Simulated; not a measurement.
# AgBr: what the settings do to the optical spectrum, part 2 of 2

Aim: to see which settings the spectrum of AgBr depends on, and what each costs. The cell comes from an older database entry, whose edges can differ from later determinations, mostly by under a per cent.

DFT, PBE, plane-wave PAW, default files, scalar-relativistic, independent-particle optical response without local fields.

So far, electronic dielectric constant ε∞, mean over x, y and z (by symmetry where fewer were run): step 2 (spectrum) 6.41.

The database entry behind the starting cell differs from later determinations by our own check (about 0.6 % short of the room-temperature cell), so it need not match the best structure at ambient conditions.

### Step 6. Static response on the run's mesh, 8×8×8

Perturbation theory gives the static response with local fields and the functional's kernel, and it needs no empty bands.

This step: DFT, PBE, plane-wave PAW, default files, scalar-relativistic, static field response by perturbation theory with local fields.

The input, input.yaml:

```yaml
crystal:
  lattice:
    - [0.0, 2.87015, 2.87015]
    - [2.87015, 0.0, 2.87015]
    - [2.87015, 2.87015, 0.0]
  atoms:
    - { symbol: Ag, position: [0.0, 0.0, 0.0] }
    - { symbol: Br, position: [0.5, 0.5, 0.5] }
kpoints:
  mp_grid: { grid: [8, 8, 8] }
scf:
  occupations: { method: fixed }
hamiltonian:
  xc: pbe
  pseudopotentials: { kind: paw }
dielectric:
  field_mesh: kpoints
```

The run is started by

```console
$ dft run input.yaml --threads 2 --pin off --max-ram 5120MiB --backend cpu --events-out ev --progress --plain --runs-dir out
```

Numbers of over 12 decimals in the logs are rounded to 6 here.

The log of the run:

```text
[...]
Crystal: 2 atoms, lattice volume = 47.287 Å³
Basis set: ecut = 420 eV, 941 PW (Γ), exchange–correlation on 60×60×60 points (8 copies of the dense FFT grid, shifted against one another)
Bands: 17, of which v1, the nominal top of the filled ones, is band 13 counted from 1 (12 counted from 0)
[...]
k-points: 59 of 512 (irreducible under 8 space group operations, time reversal used)
[...]
SCF 1 converged in 7 iterations: F = -10374.348862 eV  dr2 = 5.98e-12
[...]
DFPT response loops at Γ: preconditioner auto → none (the input reference at scf.mixing.eps_inf says where Resta's filter doesn't serve); β = 0.50; Broyden in place of MSR1
SCF converged after 7 iterations
Free energy (F): -10374.348862 eV
[...]
Fermi energy:    8.207844 eV
[...]
ε∞ (high-frequency dielectric tensor):
[...]
```

Run time: 8.5 s. Hardware: 2 threads of Arm Neoverse V2, shared host; peak memory 0.39 GiB.

This step gave:

* electronic dielectric constant ε∞, mean over x, y and z (by symmetry where fewer were run): 6.105

ε∞ with local fields:

```
6.10 0.00 0.00
0.00 6.10 0.00
0.00 0.00 6.10
```

Diagonal elements. Born, by row:

```tsv
atom	Z*xx (e)	Z*yy (e)	Z*zz (e)
Ag1	1.521	1.521	1.521
Br2	-1.521	-1.521	-1.521
```

Mean Born charges are Ag +1.52 and Br -1.52, against formal valences of +1 and -1. That of Ag exceeds its valence by 52 %, the mark of charge moving along hybridised bonds as the atoms shift.

### Step 7. Strain, x -2.0 %

How does the response follow a deformation of the cell?

This step: DFT, PBE, plane-wave PAW, default files, scalar-relativistic, independent-particle optical response without local fields.

The input, input.yaml:

```yaml
crystal:
  lattice:
    - [0.0, 2.87015, 2.87015]
    - [2.812747, 0.0, 2.87015]
    - [2.812747, 2.87015, 0.0]
  atoms:
    - { symbol: Ag, position: [0.0, 0.0, 0.0] }
    - { symbol: Br, position: [0.5, 0.5, 0.5] }
kpoints:
  mp_grid: { grid: [7, 7, 7] }
scf:
  occupations: { method: fixed }
hamiltonian:
  xc: pbe
  pseudopotentials: { kind: paw }
output:
  optics:
    e_range: [0, 40]
    de: 0.05
    sigma: 0.1
    nscf_kmesh: { grid: [9, 9, 9] }
    bands: auto
```

The log of the run:

```text
[...]
Crystal: 2 atoms, lattice volume = 46.341 Å³
Basis set: ecut = 420 eV, 925 PW (Γ)
Bands: 17, of which v1, the nominal top of the filled ones, is band 13 counted from 1 (12 counted from 0)
[...]
k-points: 40 of 343
[...]
SCF 1 converged in 8 iterations: F = -10374.330005 eV  dr2 = 3.09e-13
[...]
SCF converged after 8 iterations
Free energy (F): -10374.330005 eV
[...]
Fermi energy:    8.536619 eV
[...]
(head of the table of spectra)
# eps_inf(xx yy zz) = 6.600353 6.434098 6.434098
# eps_inf_bands = all
# eps_inf_summed_bands(xx yy zz) = 6.581581 6.415680 6.415680
# eps_inf_completed(xx yy zz) = 6.600353 6.434098 6.434098
# k_sum = mesh_cells
# eps2_relative_error = 0.0027
# eps_inf_relative_error = 0.0037
# f_sum_n_eff(xx yy zz) = 20.194713 20.230785 20.230785 of n_electrons = 26.000000
# f_sum_n_eff_momentum_only(xx yy zz) = 13.796308 13.805945 13.805945
# n_bands = 60
# n_bands_set_by = photon_energy
# valid_up_to_ev = 48.657563
# evaluated_top_ev = 144.400000
# all_electron_strengths = true
# band_completion = completed
# lanczos_steps = 5
# wanted_up_to_ev = 36.166764
# change_inside_cells = 0.0003 (estimated)
```

Run time: 39 s. Hardware: 2 threads; peak memory 0.8 GiB; 78 s of CPU time.

Read-outs, printed or worked out from the files:

- electronic dielectric constant ε∞, mean over x, y and z (by symmetry where fewer were run): 6.490
- absorption onset, first axis (α over 10⁴ cm⁻¹, or the direct gap if that lies higher): 2.657 eV
- main peak of Im epsilon, first axis: 4.541 eV
- photocurrent from vertical transitions in a film 500 nm thick on a perfect mirror (two passes), AM1.5G, no front reflection, all carriers collected: 4.373 mA/cm²
- least direct gap on the mesh: 2.657 eV
- spectra valid up to: 48.66 eV
- program's estimate of the k-sum error in Im epsilon: 0.27 %
- electrons in the f-sum: 20.19

The atoms keep their fractional positions in the strained cell; they aren't relaxed.

ε∞ goes from 6.41 to 6.49, the least direct gap goes from 2.61 to 2.66 eV, the onset goes from 2.61 to 2.66 eV and the main peak goes from 4.49 to 4.54 eV, at 2.1 times the base run's time.

### Step 8. The ladder

Missteps, static runs and runs along another axis are left out of this table.

Times are for 2 threads of Arm Neoverse V2, shared host. The series side by side:

```tsv
no.	run	electronic dielectric constant ε∞, mean over x, y and z (by symmetry where fewer were run)	least direct gap on the mesh (eV)	time	memory (GiB)
1	spectrum	6.407	2.607	19 s	0.62
2	all-electron LAPW (k not converged)	6.369	2.608	37 s	0.38
3	line shape, Methfessel-Paxton	6.406	2.607	21 s	0.59
4	functional LDA	6.939	2.309	19 s	0.62
5	strain, x -2.0 %	6.490	2.657	39 s	0.8
```

### Step 9. Results

| Quantity | Value |
| --- | --- |
| electronic dielectric constant ε∞, mean over x, y and z (by symmetry where fewer were run) (independent particles) | 6.41 |
| absorption onset, first axis (α over 10⁴ cm⁻¹, or the direct gap if that lies higher) | 2.61 eV |
| main peak of Im epsilon, first axis | 4.49 eV |
| photocurrent from vertical transitions in a film 500 nm thick on a perfect mirror (two passes), AM1.5G, no front reflection, all carriers collected | 4.93 mA/cm² |
| electronic dielectric constant ε∞, mean over x, y and z (by symmetry where fewer were run) (static response on the run's mesh, 8×8×8) | 6.10 |

What this shows: ε∞ moves most in “functional LDA” (+8 %) and “strain, x -2.0 %” (+1 %). It changes by under 1 % in “all-electron LAPW” and “line shape, Methfessel-Paxton”. Lines 0.1 eV wide carry a tail of absorption under the direct gap, past the threshold already at 2.54 eV. With local fields and the functional's kernel the static response is 6.10 against 6.41 for independent particles (-5 %). Across the runs of step 8 the electronic dielectric constant ε∞, mean over x, y and z (by symmetry where fewer were run) runs from 6.37 (all-electron LAPW (k not converged)) to 6.94 (functional LDA), while the wall time spans a factor of 2.1. In the base spectrum excitons and phonon-assisted transitions are missing, and so are local fields; PBE gaps are as a rule too small, which pulls the onset down and ε∞ up. In the base run ε includes the program's bounded estimate of what the bands above those summed add.

[Logs are printed without paths, hosts, clocks, repeated set-up lines and the standing remarks that a program may print on its own settings, such as how far it seeks lower states.]

[Hosts, paths, dates, database ids (printed as entryN), source tags and the programs' standing remarks are cut or masked in the printed files.]
